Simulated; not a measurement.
# Angle-resolved view of the (100) face of hcp Be (16-atom slab), part 3 of 3

Wanted: the bands by layer, the work function or ionisation potential, and valence spectra of the (100) face of hcp Be (16-atom slab).

DFT, PBEsol, plane-wave PAW, default files, scalar-relativistic.

So far, work function, upper face (eV): step 3 (relaxing the atoms) 4.57.

## 4. Layer-resolved bands, DOS and potential (continued)

Sums over each group's atoms; a table of it gives point samples, which can step over narrow peaks. DOS of the group against E, zero at the Fermi level; values in states/eV:

```
E (eV)  other layers: Be 2s  middle: Be 2s  layer 3: Be 2s  layer 1: Be 2s  layer 2: Be 2s
 -12.0                    0              0               0               0               0
 -11.5              0.00132        0.00131          8.9e-5          7.5e-6          1.9e-5
 -11.0                0.194          0.169          0.0145         0.00134         0.00325
 -10.5                0.550          0.231          0.0571         0.00643          0.0147
 -10.0                0.755          0.359           0.112          0.0177          0.0377
  -9.5                0.853          0.457           0.130          0.0265          0.0521
  -9.0                0.923          0.543           0.141          0.0380          0.0683
  -8.5                 1.13          0.468           0.166          0.0575          0.0942
  -8.0                 1.37          0.664           0.194          0.0865           0.127
  -7.5                 1.15          0.474           0.138          0.0754           0.101
  -7.0                 1.44          0.777           0.144           0.126           0.156
  -6.5                 1.51          0.612           0.146           0.130           0.151
  -6.0                 1.49          0.807           0.154           0.157           0.169
  -5.5                 1.56          0.624           0.136           0.147           0.144
  -5.0                 1.49          0.757           0.144           0.174           0.177
  -4.5                 1.42          0.653           0.128           0.201           0.170
  -4.0                 1.37          0.587           0.134           0.233           0.161
  -3.5                 1.23          0.431           0.168           0.265           0.189
  -3.0                 1.09          0.358           0.138           0.179           0.222
  -2.5                 1.04          0.333           0.106           0.135           0.169
  -2.0                0.809          0.307          0.0726           0.111           0.140
  -1.5                0.478          0.188          0.0381          0.0602          0.0814
  -1.0                0.309         0.0961          0.0378          0.0428          0.0619
  -0.5                0.255         0.0873          0.0432          0.0571          0.0170
   0.0                0.318         0.0631          0.0621           0.116          0.0141
   0.5                0.335         0.0531          0.0418           0.111          0.0265
   1.0                0.418          0.142          0.0278          0.0731          0.0298
   1.5                0.505          0.217          0.0640          0.0291          0.0347
   2.0                 1.00          0.894          0.0898          0.0391          0.0597
   2.5                 1.05          0.479          0.0960          0.0882           0.111
   3.0                0.595          0.215          0.0608          0.0493          0.0543
   3.5                0.560          0.152          0.0795          0.0719          0.0748
```

This run's widths, added to any smearing of the DOS itself: Gaussian 0.1 eV, Lorentzian 0.05 eV plus 0.05 an eV of depth. Table of intensity by binding energy, zero at the Fermi level; values in % of the maximum within 13 eV:

```
binding energy (eV)  21.2 eV  40.8 eV  1486.7 eV  9251.7 eV
                 -1     1.26     1.13       1.07       1.06
                  0     20.7     18.1       12.6       12.4
                  1     50.2     36.1       22.5       22.1
                  2     84.8     69.0       53.6       53.1
                  3     90.8     87.1       74.4       73.5
                  4     89.9     88.2       86.9       86.5
                  5     83.4     84.2       94.6       94.6
                  6     76.6     78.7       94.2       94.4
                  7     68.5     70.3       87.8       88.2
                  8     58.5     59.4       77.0       77.4
                  9     44.7     44.2       59.9       60.4
                 10     30.5     29.0       41.6       42.0
                 11     11.7     10.5       16.4       16.6
                 12        -     2.41       3.42       3.46
```

Maxima picked by a test of local sharpness, so broad peaks and shoulders can be missing; peaks within 0.45 eV of a curve's cut are left out. Valence peaks, by row:

```
photon energy (eV)  binding energy (eV)  height (% of the maximum within 13 eV)  main shell  its share (%)
              21.2                  7.9                                   59.15       Be 2s          96.61
              21.2                 5.75                                    80.2       Be 2s             90
              21.2                  5.2                                   86.35       Be 2s          86.58
              21.2                  4.4                                   85.97       Be 2s          76.89
              21.2                 3.95                                   90.83       Be 2s          72.74
              21.2                  3.3                                     100       Be 2s           67.4
              21.2                  2.7                                   90.27       Be 2s          59.32
              21.2                  2.3                                   91.63       Be 2s          53.43
              21.2                 0.15                                    36.7      Be 2p*           51.2
              40.8                  7.9                                   60.07       Be 2s          98.48
              40.8                  5.8                                   81.43       Be 2s          95.65
              40.8                  5.2                                   88.28       Be 2s          94.02
              40.8                 4.45                                    84.6       Be 2s          89.65
              40.8                 3.95                                   89.11       Be 2s          87.35
              40.8                  3.3                                     100       Be 2s          85.15
              40.8                 2.75                                   82.32       Be 2s           79.8
              40.8                 0.15                                   32.67       Be 2s          73.81
              1487                  7.9                                   77.69       Be 2s          99.98
              1487                 6.75                                   89.31       Be 2s          99.97
              1487                  5.8                                   97.41       Be 2s          99.95
              1487                  5.2                                     100       Be 2s          99.92
              1487                  4.5                                   88.74       Be 2s          99.86
              1487                    4                                    87.4       Be 2s          99.82
              1487                  3.3                                   86.92       Be 2s          99.75
              1487                 2.75                                   69.96       Be 2s          99.65
              1487                 0.15                                   22.71       Be 2s          99.45
              9252                  7.9                                    78.1       Be 2s            100
              9252                  6.8                                   89.69       Be 2s            100
              9252                  5.8                                   97.66       Be 2s          99.99
              9252                  5.2                                     100       Be 2s          99.99
              9252                  4.5                                   88.53       Be 2s          99.98
              9252                    4                                   86.94       Be 2s          99.97
              9252                  3.3                                   85.81       Be 2s          99.96
              9252                 2.75                                    69.2       Be 2s          99.95
              9252                 0.15                                   22.22       Be 2s          99.91
```

The planar mean, electrostatic potential oscillates, so the rows of the table below give means over windows of 1.93 Å about each position, cut where the curve ends. Its maxima inside the range that stand out by 2 % of the span (Å: eV): 8.5: -2.60, 10.4: -2.93, 12.3: -3.37, 14.3: -3.26, 16.2: -3.37, 18.1: -2.93, 20.0: -2.60. Its minima: 7.4: -11.5, 9.4: -11.5, 11.3: -11.1, 13.2: -10.4, 15.3: -10.4, 17.2: -11.1, 19.2: -11.5, 21.1: -11.5.

From the Fermi level. The planar mean, electrostatic potential by z; means over each step:

z (Å), planar mean, electrostatic potential (eV) and a bar from the least value:
```
     0.96        4.6 ##############################
     2.90        4.6 ##############################
     4.83        4.5 ##############################
     6.76       -3.4 ##########
     8.69       -7.2 
    10.62       -7.2 
    12.55       -7.2 
    14.48       -7.1 #
    16.41       -7.4 
    18.34       -7.3 
    20.27       -7.2 
    22.20        0.1 ###################
    24.13        4.5 ##############################
    26.06        4.6 ##############################
    27.99        4.6 ##############################
```

Window up to 3.9 eV. Shell moments, by row:

```
element  shell  occupied states an atom  centre of occupied part (eV)  rms width of occupied part (eV)  centre up to the window's top (eV)  rms width up to the window's top (eV)
     Be     2s                    1.271                        -5.778                            2.557                              -4.347                                  3.863
     Be    2p*                   0.7278                        -2.787                             1.74                             -0.3292                                  2.945
```

Recipe: projected DOS times atomic cross section and asymmetry factor (linear light, 0° from the polarisation), occupied states only, Fermi edge at 77 K, a Lorentzian width of 0.05 eV growing by 0.05 eV per eV of binding energy, and a resolution of 0.1 eV. Each atom is damped by exp[−depth/(λ cos θ)], θ = 45° from the normal, λ from the universal curve. Curves are cut 10 eV under the photon energy, above any shell that the free atom's threshold puts out of reach, or at the lower edge of the window: 11.2 eV at 21.2 eV, 13 eV at 40.8 eV, 13 eV at 1486.7 eV and 13 eV at 9251.7 eV. A star in tables and legends marks shells that hold the states left over by the projection (36.4 % of the filled ones), a stand-in for orbitals that the files don't project on. Matrix elements of the solid and inelastic losses aren't modelled, nor non-dipole terms, which matter above 3 keV.

How the area divides among the shells (%):

```
 shell  21.2 eV  40.8 eV  1486.7 eV  9251.7 eV
 Be 2s     76.1     88.5       99.8      100.0
Be 2p*     23.9     11.5        0.2        0.0
```

Cross sections used, in Mb an electron:

```
 shell  21.2 eV  40.8 eV  1486.7 eV  9251.7 eV
 Be 2s     0.70     0.29     4.6e-5     1.4e-7
Be 2p*     0.45    0.080     3.4e-7    1.8e-10
```

Regions along c: top from 19.1 to 25.3 Å, middle from 12.1 to 16.4 Å. The top region's edge passes close to a layer, so the weights are only a guide.

States with weight above 0.08 nearest the zero at X of the zone, within the window kept, -8.0 to 2.6 eV (levels that the program groups as degenerate share a row):

```
E (eV)  weight, total  weight, top  weight, middle
 -2.63           1.00         0.09            0.38
 -2.17           1.00         0.16            0.45
 -1.67           1.00         0.16            0.24
 -1.01           1.00         0.20            0.18
 -0.39           1.00         0.23            0.20
  0.26           1.00         0.18            0.31
  0.73           1.00         0.22            0.24
  2.48           1.00         0.05            0.50
  2.51           1.00         0.03            0.53
  2.59           1.00         0.21            0.32
```

States with weight above 0.08 nearest the zero at Γ of the zone, within the window kept, -8.0 to 2.6 eV (levels that the program groups as degenerate share a row):

```
E (eV)  weight, total  weight, top  weight, middle
 -1.57           1.00         0.14            0.36
 -1.06           1.00         0.21            0.20
  0.08           1.00         0.16            0.27
  0.28           1.00         0.22            0.30
  1.07           1.00         0.09            0.16
  1.14           1.00         0.08            0.74
  1.22           1.00         0.04            0.26
  1.48           1.00         0.30            0.15
  1.52           1.00         0.34            0.14
  1.69           1.00         0.24            0.13
```

States with weight above 0.08 nearest the zero at Y of the zone, within the window kept, -8.0 to 2.6 eV (levels that the program groups as degenerate share a row):

```
E (eV)  weight, total  weight, top  weight, middle
 -7.30           2.00         0.49            0.56
 -6.35           2.00         0.42            0.47
 -5.26           2.00         0.33            0.52
 -4.16           2.00         0.20            0.81
 -2.44           2.00         0.78            0.12
 -0.41           2.00         0.88            0.07
  2.53           2.00         0.18            0.84
```

States with weight above 0.08 nearest the zero at S of the zone, within the window kept, -8.0 to 2.6 eV (levels that the program groups as degenerate share a row):

```
E (eV)  weight, total  weight, top  weight, middle
 -3.80           2.00         0.23            0.26
 -3.77           2.00         0.23            0.59
 -3.68           2.00         0.11            1.12
 -3.62           2.00         0.20            1.02
 -2.88           2.00         0.99            0.00
 -2.54           2.00         0.97            0.01
  1.78           2.00         0.11            1.08
  1.80           2.00         0.08            1.01
  2.46           2.00         0.30            0.27
  2.49           2.00         0.29            0.52
```

The largest force component on a free atom is 0.037 eV/Å, a little over the usual target of 0.03 eV/Å. At the Fermi level the DOS is 1.93 states/eV a cell.

## 5. Results

| Item | Value |
| --- | --- |
| work function | 4.58 eV |

What this shows: The Fermi level of the (100) face of hcp Be (16-atom slab) lies 4.58 eV below the vacuum. These regions are too coarse for a count of the upper face's surface states. At 21.2 eV the valence spectrum has its highest listed peaks within 10.8 eV at 2.3 eV (Be 2s), 2.7 eV (Be 2s), 3.3 eV (Be 2s), 4.0 eV (Be 2s) and 5.2 eV (Be 2s). At 1486.7 eV the valence spectrum has its highest listed peaks within 12.6 eV at 4.0 eV (Be 2s), 4.5 eV (Be 2s), 5.2 eV (Be 2s), 5.8 eV (Be 2s) and 6.8 eV (Be 2s). The shell named is the one with most of the intensity, cross sections included, not always the one with most states there.

Measured cost of the runs behind these results (PBEsol, Be, cutoff 420 eV), all on 4 threads of Arm Neoverse V2, shared host:

| run | atoms | k-mesh | wall time |
| --- | --- | --- | --- |
| SCF | 2 | 12×12×6 | 0.31 s |
| relaxation of atoms | 16 | 14×8×1 | 19 s |
| SCF, states at listed k-points, fields at the nuclei and DOS | 16 | 16×10×1 | 13 s |

[Logs are printed without paths, hosts, clocks, repeated set-up lines and the standing remarks that a program may print on its own settings, such as how far it seeks lower states.]

[Hosts, paths, dates, database ids (printed as entryN), source tags and the programs' standing remarks are cut or masked in the printed files.]

[Maps of the electrostatic potential energy from the program leave out the sawtooth potential of an applied field or a dipole correction, so their vacuum need not be flat; work functions include it.]
